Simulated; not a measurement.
# Charge state +2 of Mg_i (void) in ZnO (P6_3mc)

Aim: the structure, spin and electronic states of Mg_i (void) in ZnO (P6_3mc) with charge +2. The model is a cell of 72 host atoms with 1 Mg put in.

Calculated with an electronic-structure code; plane-wave PAW DFT, r2SCAN; relaxation and single points of a defect supercell at fixed charge in a uniform background.

### 1. Set-up

The cell holds 73 atoms: 36 Zn, 36 O and 1 Mg. Cell: a = 9.705 Å, b = 9.705 Å, c = 10.424 Å, α = 90.0°, β = 90.0°, γ = 120.0°. It derives from ZnO (space group P6_3mc). Nearest the centre at fractional (0.667, 0.667, 0.095): Mg73 at 0.00 Å, O68 at 2.11 Å, O60 at 2.11 Å, Zn66 at 2.11 Å, O36 at 2.11 Å, Zn58 at 2.11 Å, Zn34 at 2.11 Å, Zn65 at 2.47 Å. The cell carries charge +2.

Structure file:

```xyz
73
Lattice="9.7047 0.0000 0.0000 -4.8523 8.4045 0.0000 0.0000 0.0000 10.4244" Properties=species:S:1:pos:R:3 pbc="T T T"
Zn    1.6174    0.9338    2.6083
Zn    0.0000    1.8677    0.0022
O     1.6174    0.9338    4.5862
O     0.0000    1.8677    1.9801
Zn    1.6174    0.9338    7.8205
Zn    0.0000    1.8677    5.2144
O     1.6174    0.9338    9.7984
O     0.0000    1.8677    7.1923
Zn    0.0000    3.7353    2.6083
Zn   -1.6174    4.6692    0.0022
O     0.0000    3.7353    4.5862
O    -1.6174    4.6692    1.9801
Zn    0.0000    3.7353    7.8205
Zn   -1.6174    4.6692    5.2144
O     0.0000    3.7353    9.7984
O    -1.6174    4.6692    7.1923
Zn   -1.6174    6.5368    2.6083
Zn   -3.2349    7.4707    0.0022
O    -1.6174    6.5368    4.5862
O    -3.2349    7.4707    1.9801
Zn   -1.6174    6.5368    7.8205
Zn   -3.2349    7.4707    5.2144
O    -1.6174    6.5368    9.7984
O    -3.2349    7.4707    7.1923
Zn    4.8523    0.9338    2.6083
Zn    3.2349    1.8677    0.0022
O     4.8523    0.9338    4.5862
O     3.2349    1.8677    1.9801
Zn    4.8523    0.9338    7.8205
Zn    3.2349    1.8677    5.2144
O     4.8523    0.9338    9.7984
O     3.2349    1.8677    7.1923
Zn    3.2349    3.7353    2.6083
Zn    1.6174    4.6692    0.0022
O     3.2349    3.7353    4.5862
O     1.6174    4.6692    1.9801
Zn    3.2349    3.7353    7.8205
Zn    1.6174    4.6692    5.2144
O     3.2349    3.7353    9.7984
O     1.6174    4.6692    7.1923
Zn    1.6174    6.5368    2.6083
Zn    0.0000    7.4707    0.0022
O     1.6174    6.5368    4.5862
O     0.0000    7.4707    1.9801
Zn    1.6174    6.5368    7.8205
Zn    0.0000    7.4707    5.2144
O     1.6174    6.5368    9.7984
O     0.0000    7.4707    7.1923
Zn    8.0872    0.9338    2.6083
Zn    6.4698    1.8677    0.0022
O     8.0872    0.9338    4.5862
O     6.4698    1.8677    1.9801
Zn    8.0872    0.9338    7.8205
Zn    6.4698    1.8677    5.2144
O     8.0872    0.9338    9.7984
O     6.4698    1.8677    7.1923
Zn    6.4698    3.7353    2.6083
Zn    4.8523    4.6692    0.0022
O     6.4698    3.7353    4.5862
O     4.8523    4.6692    1.9801
Zn    6.4698    3.7353    7.8205
Zn    4.8523    4.6692    5.2144
O     6.4698    3.7353    9.7984
O     4.8523    4.6692    7.1923
Zn    4.8523    6.5368    2.6083
Zn    3.2349    7.4707    0.0022
O     4.8523    6.5368    4.5862
O     3.2349    7.4707    1.9801
Zn    4.8523    6.5368    7.8205
Zn    3.2349    7.4707    5.2144
O     4.8523    6.5368    9.7984
O     3.2349    7.4707    7.1923
Mg    3.2349    5.6030    0.9911
```

Screening for the image-charge correction: ε∞ = (5.30, 5.30, 5.34), ε0 = (10.07, 10.07, 10.93), from a response run on this crystal (DFPT, PBEsol) at that run's own cell.

The cell's shortest repeat is 9.7 Å.

### 2. Relaxing the atoms, r2SCAN

Each atom starts 0.05 Å or so off its site in a random direction: a symmetric start keeps its symmetry, and would miss off-centre moves and Jahn–Teller distortions. Forces are taken at one point at (¼, ¼, ¼). The cell holds 2 electrons fewer than the neutral one, with a uniform background that keeps it neutral on the whole.

The input, qp2.relax/input.yaml:

```yaml
crystal:
  lattice:
    - [3.23489549, 0.0, 0.0]
    - [-1.61744775, 2.80150168, 0.0]
    - [0.0, 0.0, 5.2122085]
  atoms:
    - { symbol: Zn, position: [0.66666667, 0.33333333, 0.50041752] }
    - { symbol: Zn, position: [0.33333333, 0.66666667, 0.00041752] }
    - { symbol: O, position: [0.66666667, 0.33333333, 0.87989248] }
    - { symbol: O, position: [0.33333333, 0.66666667, 0.37989248] }
  supercell: [3, 3, 2]
  defects:
    - { interstitial: { symbol: Mg, position: [0.666667, 0.666667, 0.095078] } }
total_charge: 2
basis:
  ecutwfc: 500
  xc_grid: 2
hamiltonian:
  xc: r2scan
  pseudopotentials: { kind: paw, paw: { folder: soft_1 } }
kpoints:
  mp_grid: { grid: [1, 1, 1], shift: [0.25, 0.25, 0.25] }
scf:
  occupations: { method: fixed }
  max_iter: 80
output:
  forces: true
  charged_corrections: { epsilon: [5.3, 5.3, 5.34], static_epsilon: [10.07, 10.07, 10.93] }
relax:
  f_tol: 0.02
  max_steps: 80
  random_displacement: { amplitude: 0.05, seed: 833 }
checkpoint:
  write: "../qp2.relax.run"
  compress: false
  write_wavefunctions: true
  write_every: 100000
```

Started as:

```
dft run input.yaml --threads 4 --pin off --max-ram 15073MiB --backend cpu --events-out ev --progress --plain --runs-dir out
```

Numbers of over 12 decimals in the logs are rounded to 6 here.

Output:

```text
[... repeated set-up lines and file paths are left out, and long positions are rounded to six places ...]
Engine: dft, aarch64-unknown-linux-gnu
Pseudopotentials: kind: paw
Pseudopotential: Zn, paw, valence charge 12, recommended cutoff 500 eV (meta_gga), soft_1/Zn.paw
Pseudopotential: O, paw, valence charge 6, recommended cutoff 500 eV (meta_gga), soft_1/O.paw
Pseudopotential: Mg, paw, valence charge 10, recommended cutoff 500 eV (meta_gga), soft_1/Mg.paw
Functional definition: r2SCAN
  parameter k0 = 0.174
  parameter k1 = 0.065
  parameter a1 = 4.9479
  exchange = r2scan_x(k0 = k0, k1 = k1, a1 = a1)
  correlation = r2scan_c
Crystal: 73 atoms, lattice volume = 850.248 Å³
Basis set: ecut = 500 eV, 21561 PW (Γ), exchange–correlation on 144×144×160 points (8 copies of the dense FFT grid, shifted against one another)
Bands: 401, of which v1, the nominal top of the filled ones, is band 328 counted from 1 (327 counted from 0)
Symmetry: 1 space group operations
k-points: 1
Non-local potential: Zn, projectors of the file, l = 0: 2, l = 1: 2, l = 2: 3, l = 3: 1
Non-local potential: O, projectors of the file, l = 0: 2, l = 1: 2, l = 2: 1
Non-local potential: Mg, projectors of the file, l = 0: 3, l = 1: 2, l = 2: 1
PAW form: soft (Blöchl's): semilocal exchange-correlation on the pseudo side does not see the compensation charge
PAW frozen core: Zn, regenerated for the run's functional (the file was generated under x = pbe(κ = 0.804, μ = 0.219515), c = pbe(β = 0.066725))
PAW frozen core: O, regenerated for the run's functional (the file was generated under x = pbe(κ = 0.804, μ = 0.219515), c = pbe(β = 0.066725))
PAW frozen core: Mg, regenerated for the run's functional (the file was generated under x = pbe(κ = 0.804, μ = 0.219515), c = pbe(β = 0.066725))
PAW one-centre angular grid: Zn, 590 points (default); XC on 160 Gauss nodes
PAW one-centre angular grid: O, 302 points (default); XC on 160 Gauss nodes
PAW one-centre angular grid: Mg, 302 points (default); XC on 224 Gauss nodes
Initial density: superposition of atomic densities (chi_scale 0.1, normalization cell, long waves kept (reshape's long-wave potential 0.32 eV rms))
Initial wavefunctions: pseudopotential atomic-orbital guess
Functional: x = r2scan, c = r2scan; τ floored in thin density (d = 2e-4 eV/Å³)
SCF iter   1: F=—  HF=-142181.459301 eV  |F-HF|=—  |Δ(HF+E_count)|=         —  Δρ=1.37e-1  dr2=8.49e1  dr2_τ=1.50e0  ethr=3.10e-3  ⟨swp⟩=5.0  Hψ=1487  notcnv=0  defer=71
preconditioner: auto → Resta (q_TF=auto, 2.613 Å⁻¹)  ε∞=5.7  [insulator: Δε(μ)=2.426 eV  Ē_g=14.978 eV  n_scr=242 (ndim 8)  ℏωp=32.4 eV  f_vac=0.000  ε∞_Penn≈5.7]
SCF iter   2: F=—  HF=-142158.371645 eV  |F-HF|=—  |Δ(HF+E_count)|=    2.31e1  Δρ=3.25e-2  dr2=8.17e0  dr2_τ=3.70e-1  ethr=3.10e-3  ⟨swp⟩=3.0  Hψ=771  notcnv=0  defer=71
SCF iter   3: F=—  HF=-142157.133713 eV  |F-HF|=—  |Δ(HF+E_count)|=    1.24e0  Δρ=2.25e-2  dr2=3.69e0  dr2_τ=7.24e-2  ethr=1.25e-3  ⟨swp⟩=2.0  Hψ=727  notcnv=0  defer=71
SCF iter   4: F=—  HF=-142157.166523 eV  |F-HF|=—  |Δ(HF+E_count)|=   3.28e-2  Δρ=9.33e-3  dr2=3.62e-1  dr2_τ=1.34e-2  ethr=5.63e-4  ⟨swp⟩=3.0  Hψ=624  notcnv=0  defer=71
SCF iter   5: F=—  HF=-142157.436436 eV  |F-HF|=—  |Δ(HF+E_count)|=   2.70e-1  Δρ=4.12e-3  dr2=1.28e-1  dr2_τ=7.75e-3  ethr=5.51e-5  ⟨swp⟩=3.0  Hψ=765  notcnv=0  defer=71
SCF iter   6: F=—  HF=-142157.398073 eV  |F-HF|=—  |Δ(HF+E_count)|=   3.84e-2  Δρ=1.63e-3  dr2=1.18e-2  dr2_τ=1.37e-4  ethr=1.96e-5  ⟨swp⟩=2.0  Hψ=662  notcnv=0  defer=71
SCF iter   7: F=—  HF=-142157.402204 eV  |F-HF|=—  |Δ(HF+E_count)|=   4.13e-3  Δρ=5.83e-4  dr2=1.66e-3  dr2_τ=8.90e-5  ethr=1.80e-6  ⟨swp⟩=2.0  Hψ=662  notcnv=0  defer=71
SCF iter   8: F=—  HF=-142157.402648 eV  |F-HF|=—  |Δ(HF+E_count)|=   4.43e-4  Δρ=2.58e-4  dr2=3.25e-4  dr2_τ=9.56e-6  ethr=2.53e-7  ⟨swp⟩=2.0  Hψ=658  notcnv=0  defer=70
SCF iter   9: F=—  HF=-142157.402599 eV  |F-HF|=—  |Δ(HF+E_count)|=   4.86e-5  Δρ=7.24e-5  dr2=3.27e-5  dr2_τ=1.51e-6  ethr=4.96e-8  ⟨swp⟩=2.0  Hψ=631  notcnv=0  defer=71
SCF iter  10: F=—  HF=-142157.402604 eV  |F-HF|=—  |Δ(HF+E_count)|=   4.71e-6  Δρ=4.10e-5  dr2=1.08e-5  dr2_τ=1.18e-6  ethr=1.52e-9  ⟨swp⟩=4.0  Hψ=1382  notcnv=0
SCF iter  11: F=-142157.402601 eV  HF=-142157.402603 eV  |F-HF|=1.41e-6  |Δ(HF+E_count)|=   1.33e-6  Δρ=1.88e-5  dr2=1.51e-6  dr2_τ=9.60e-8  ethr=1.52e-9  ⟨swp⟩=4.0  Hψ=1375  notcnv=0
SCF 1 converged in 11 iterations: F = -142157.402601 eV  dr2 = 1.51e-6
  greatest PAW one-centre occupation: 1.000 electrons in one spin orbital (limit 2), on the Mg atom at site 72 (counted from 0), in its partial waves of l = 0
relax step   1: F+E_penalty+E_count = -142157.40260117 eV  Δ(F+E_penalty+E_count) = +0.000e0 eV  max|allowed force component| = 5.093e0 eV/Å  Δτ_max = 0.0000 Å  (11 SCF iters, dr2 threshold 1.00e-5 eV, accepted)
[... the SCF cycles and remarks between the steps are left out from here to the last step ...]
relax step   2: F+E_penalty+E_count = -142160.42851291 eV  Δ(F+E_penalty+E_count) = -3.026e0 eV  max|allowed force component| = 2.775e0 eV/Å  Δτ_max = 0.1474 Å  (7 SCF iters, dr2 threshold 1.00e-4 eV, accepted)
relax step   3: F+E_penalty+E_count = -142161.96173086 eV  Δ(F+E_penalty+E_count) = -1.533e0 eV  max|allowed force component| = 4.164e-1 eV/Å  Δτ_max = 0.2000 Å  (7 SCF iters, dr2 threshold 1.00e-4 eV, accepted)
relax step   4: F+E_penalty+E_count = -142162.04323627 eV  Δ(F+E_penalty+E_count) = -8.151e-2 eV  max|allowed force component| = 2.011e-1 eV/Å  Δτ_max = 0.0967 Å  (7 SCF iters, dr2 threshold 1.08e-5 eV, accepted)
relax step   5: F+E_penalty+E_count = -142162.05259240 eV  Δ(F+E_penalty+E_count) = -9.356e-3 eV  max|allowed force component| = 5.401e-2 eV/Å  Δτ_max = 0.0189 Å  (6 SCF iters, dr2 threshold 2.53e-6 eV, accepted)
SCF iter   1: F=—  HF=-142162.052202 eV  |F-HF|=—  |Δ(HF+E_count)|=         —  Δρ=3.23e-4  dr2=4.85e-4  dr2_τ=3.24e-3  ethr=7.82e-7  ⟨swp⟩=4.0  Hψ=904  notcnv=0  defer=71
SCF iter   2: F=—  HF=-142162.052558 eV  |F-HF|=—  |Δ(HF+E_count)|=   3.56e-4  Δρ=1.64e-4  dr2=1.05e-4  dr2_τ=4.45e-6  ethr=7.39e-8  ⟨swp⟩=2.0  Hψ=756  notcnv=0  defer=71
SCF iter   3: F=—  HF=-142162.052540 eV  |F-HF|=—  |Δ(HF+E_count)|=   1.79e-5  Δρ=5.44e-5  dr2=1.80e-5  dr2_τ=1.52e-6  ethr=1.59e-8  ⟨swp⟩=2.0  Hψ=629  notcnv=0  defer=67
SCF iter   4: F=—  HF=-142162.053239 eV  |F-HF|=—  |Δ(HF+E_count)|=   6.99e-4  Δρ=1.45e-5  dr2=2.02e-6  dr2_τ=9.18e-8  ethr=2.75e-9  ⟨swp⟩=2.0  Hψ=657  notcnv=0  defer=67
SCF iter   5: F=—  HF=-142162.053239 eV  |F-HF|=—  |Δ(HF+E_count)|=   1.42e-7  Δρ=6.44e-6  dr2=6.08e-7  dr2_τ=2.15e-8  ethr=3.08e-10  ⟨swp⟩=2.0  Hψ=621  notcnv=0  defer=67
SCF iter   6: F=—  HF=-142162.053239 eV  |F-HF|=—  |Δ(HF+E_count)|=   7.17e-8  Δρ=3.48e-6  dr2=1.50e-7  dr2_τ=5.21e-9  ethr=9.27e-11  ⟨swp⟩=2.0  Hψ=652  notcnv=0  defer=67
SCF iter   7: F=-142162.053239 eV  HF=-142162.053239 eV  |F-HF|=8.44e-10  |Δ(HF+E_count)|=   2.72e-8  Δρ=1.12e-6  dr2=7.69e-9  dr2_τ=4.08e-10  ethr=1.52e-11  ⟨swp⟩=4.0  Hψ=1349  notcnv=0
SCF 6 converged in 7 iterations: F = -142162.053239 eV  dr2 = 7.69e-9
relax step   6: F+E_penalty+E_count = -142162.05323927 eV  Δ(F+E_penalty+E_count) = -6.469e-4 eV  max|allowed force component| = 7.887e-3 eV/Å  Δτ_max = 0.0046 Å  (7 SCF iters, accepted)
NSCF: frozen V_eff on 1 k-points
the band table was solved once a step of the walk had ended and its energy, with any forces and stress, was formed, with the checks that follow a solve (1543 applications of the Hamiltonian). They found nothing against the state; [...]
iter 1 solved again at ethr=1.17e-12 eV; its pass at ethr=3.10e-3 eV (dr2=7.69e-9 eV) is discarded
SCF iter   1: F=—  HF=-142162.053239 eV  |F-HF|=—  |Δ(HF+E_count)|=         —  Δρ=1.12e-6  dr2=7.68e-9  dr2_τ=4.07e-10  ethr=1.17e-12  ⟨swp⟩=2.0  Hψ=1443  notcnv=0
SCF iter   2: F=-142162.053239 eV  HF=-142162.053239 eV  |F-HF|=5.82e-11  |Δ(HF+E_count)|=   1.75e-9  Δρ=6.25e-7  dr2=3.27e-9  dr2_τ=1.19e-10  ethr=1.17e-12  ⟨swp⟩=2.0  Hψ=733  notcnv=0
SCF 7 converged in 2 iterations: F = -142162.053239 eV  dr2 = 3.27e-9
NSCF: frozen V_eff on 1 k-points
the band table was solved once a step of the walk had ended and its energy, with any forces and stress, was formed, with the checks that follow a solve (1121 applications of the Hamiltonian). They found nothing against the state; [...]
SCF converged after 2 iterations
Free energy (F): -142162.053239 eV
Harris-Foulkes:  -142162.053239 eV  (|F-HF|=5.82e-11)
Internal energy: -142162.053239 eV  (E = F + TS)
E sigma→0 (E₀):  -142162.053239 eV
Fermi energy:    6.950734 eV
--- Per-component energies (eV) ---
  E_band       = 625.930274
  E_kinetic    = 11393.548089
  E_local      = -81176.522310  (includes V_loc(G=0)·N_el)
  E_nonlocal   = 31989.879260
  E_hartree    = 30551.197786
  E_xc         = -5057.112876
  E_vxc        = -5503.266623  (∫ρ·V_xc dr)
  E_paw        = -75298.120823  (= ΣΔE_a)
  E_vpaw       = -17504.131051  (= ΣTr[D̂ρ^β])
  E_aug_tail   = 0.011829  (compensation charges beyond the density's cutoff)
  E_vtau       = 324.016315  (kinetic-family band-sum trace: ∫τ·v_τ [+ j·A + Jᵃ·Aᵃ] dr)
  E_ewald      = -54557.183899
  E_core_change = -7.750296  (= ΣΔE_core)
  E_smearing   = -0.000000  (= −TS)
  E_closure    = 0.000000  (closes the sum)
  E_deformation_potential = 28.828909  (in the stress; not in F)
  Σ components = -142162.053239   (vs F -142162.053239, Δ=0.00e0)
--- Forces (eV/Å), atoms counted from 1 ---
  atom   1  Zn    -0.00096557     0.00051058    -0.00167480
  atom   2  Zn    -0.00056998     0.00083791    -0.00177485
  [... 30 atoms left out ...]
  atom  33  Zn     0.00071808    -0.00287924     0.00462467
  atom  34  Zn     0.00318712     0.00383127     0.00643549
  [... 1 atom left out ...]
  atom  36  O      0.00120940     0.00175131    -0.00155212
  [... 4 atoms left out ...]
  atom  41  Zn    -0.00283513     0.00171890     0.00404445
  [... 16 atoms left out ...]
  atom  58  Zn    -0.00335783    -0.00010805     0.00133409
  [... 1 atom left out ...]
  atom  60  O     -0.00326471     0.00042020    -0.00050319
  [... 4 atoms left out ...]
  atom  65  Zn     0.00361619     0.00128320     0.00409581
  atom  66  Zn    -0.00320780    -0.00402058     0.00637848
  [... 1 atom left out ...]
  atom  68  O     -0.00159882    -0.00286682    -0.00150130
  [... 4 atoms left out ...]
  atom  73  Mg     0.00787318    -0.00240376    -0.00079815
  max |Σ_I F_I| component: 1.41e-2 eV/Å
--- Charged-cell corrections in eV (Makov–Payne, q = +2.000 e, ε = [10.070, 10.070, 10.930]) ---
  F (periodic)     = -142162.053239  (uncorrected; the corrections below are reported, never added to it)
  E_corr1          = +0.837245  (monopole, q²α_M/2ε̄L, of the cell on which ε is isotropic)
  F Makov-Payne    = -142161.215994  (F + E_corr1; no measured alignment; for a localised charge, not one spread in a band: unchecked)
  no potential alignment in this run, which stands beside a crystal: run the host's input off dft write-host-input, and read the two finished runs by dft place-levels (neither reads a slab, a wire or a sheet, whose cell leaves a vacuum)
--- Band table (eV) ---
  k-point 0: bands = ["-69.7590", "-34.8918", "-34.8793", "-34.8792", [... 393 left out ...] "17.8508", "17.9121", "17.9250", "18.0496"]
--- Relaxed structure (6 steps of the walk, 6 accepted, 0 SCFs on fresh bases) ---
  F+E_penalty+E_count = -142162.05323927 eV   max|allowed force component| = 7.887e-3 eV/Å
  atoms:
    - { symbol: Zn, position: [0.223327, 0.110920, 0.251616] }
    - { symbol: Zn, position: [0.112929, 0.221268, 0.001723] }
    [... 30 atoms left out ...]
    - { symbol: Zn, position: [0.549237, 0.430775, 0.263450] }
    - { symbol: Zn, position: [0.412129, 0.540065, -0.019404] }
    [... 1 atom left out ...]
    - { symbol: O, position: [0.457167, 0.562265, 0.182475] }
    [... 4 atoms left out ...]
    - { symbol: Zn, position: [0.549083, 0.785221, 0.263434] }
    [... 16 atoms left out ...]
    - { symbol: Zn, position: [0.794369, 0.539906, -0.019569] }
    [... 1 atom left out ...]
    - { symbol: O, position: [0.772183, 0.562071, 0.182416] }
    [... 4 atoms left out ...]
    - { symbol: Zn, position: [0.903495, 0.785015, 0.263466] }
    - { symbol: Zn, position: [0.794260, 0.922158, -0.019373] }
    [... 1 atom left out ...]
    - { symbol: O, position: [0.772089, 0.877168, 0.182445] }
    [... 4 atoms left out ...]
    - { symbol: Mg, position: [0.667100, 0.667155, 0.089202] }
```

The job ended after 3.1 min (4 threads of Arm Neoverse V2, shared host; peak memory 2.9 GiB; 12 min of CPU time).

The steps of the relaxation:

```csv
step,energy less that of the first step (eV),largest force component (eV/Å)
1,0.0000,5.0926
2,-3.0259,2.7752
3,-4.5591,0.4164
4,-4.6406,0.2011
5,-4.6500,0.0540
6,-4.6506,0.0079
```

The atoms that moved most (Å, from the sites as typed, ahead of the random displacement, the mean shift of all atoms taken out):

```csv
atom,dx,dy,dz,length
Zn34,-0.240,-0.135,-0.200,0.340
Zn66,-0.003,0.275,-0.200,0.340
Zn58,0.236,-0.136,-0.202,0.339
O15,-0.139,-0.081,-0.102,0.191
O55,0.000,0.161,-0.102,0.191
O63,0.136,-0.079,-0.103,0.188
Zn65,0.105,0.056,0.143,0.186
Zn33,0.004,-0.119,0.142,0.186
```

The largest force component ends at 0.0079 eV/Å, within the tolerance of 0.02 eV/Å. The energy fell by 4.65 eV, counted from the randomly displaced start.

Neighbours of Mg73 at the end:

```csv
atom,distance (Å)
O36,2.015
O68,2.015
O60,2.016
O39,2.264
O71,2.264
O47,2.269
Zn58,2.421
Zn34,2.424
Zn66,2.424
```

(Part 1 of 2 ends here.)

[Logs are printed without paths, hosts, clocks, repeated set-up lines and the standing remarks that a program may print on its own settings, such as how far it seeks lower states.]

[Hosts, paths, dates, database ids (printed as entryN), source tags and the programs' standing remarks are cut or masked in the printed files.]

[A defect's name tells the site on which it was built; relaxed atoms can leave that site.]

[For some hosts the program warned that the k-mesh of the response run may be too coarse for force constants and the static dielectric constant; such warnings are not shown here.]
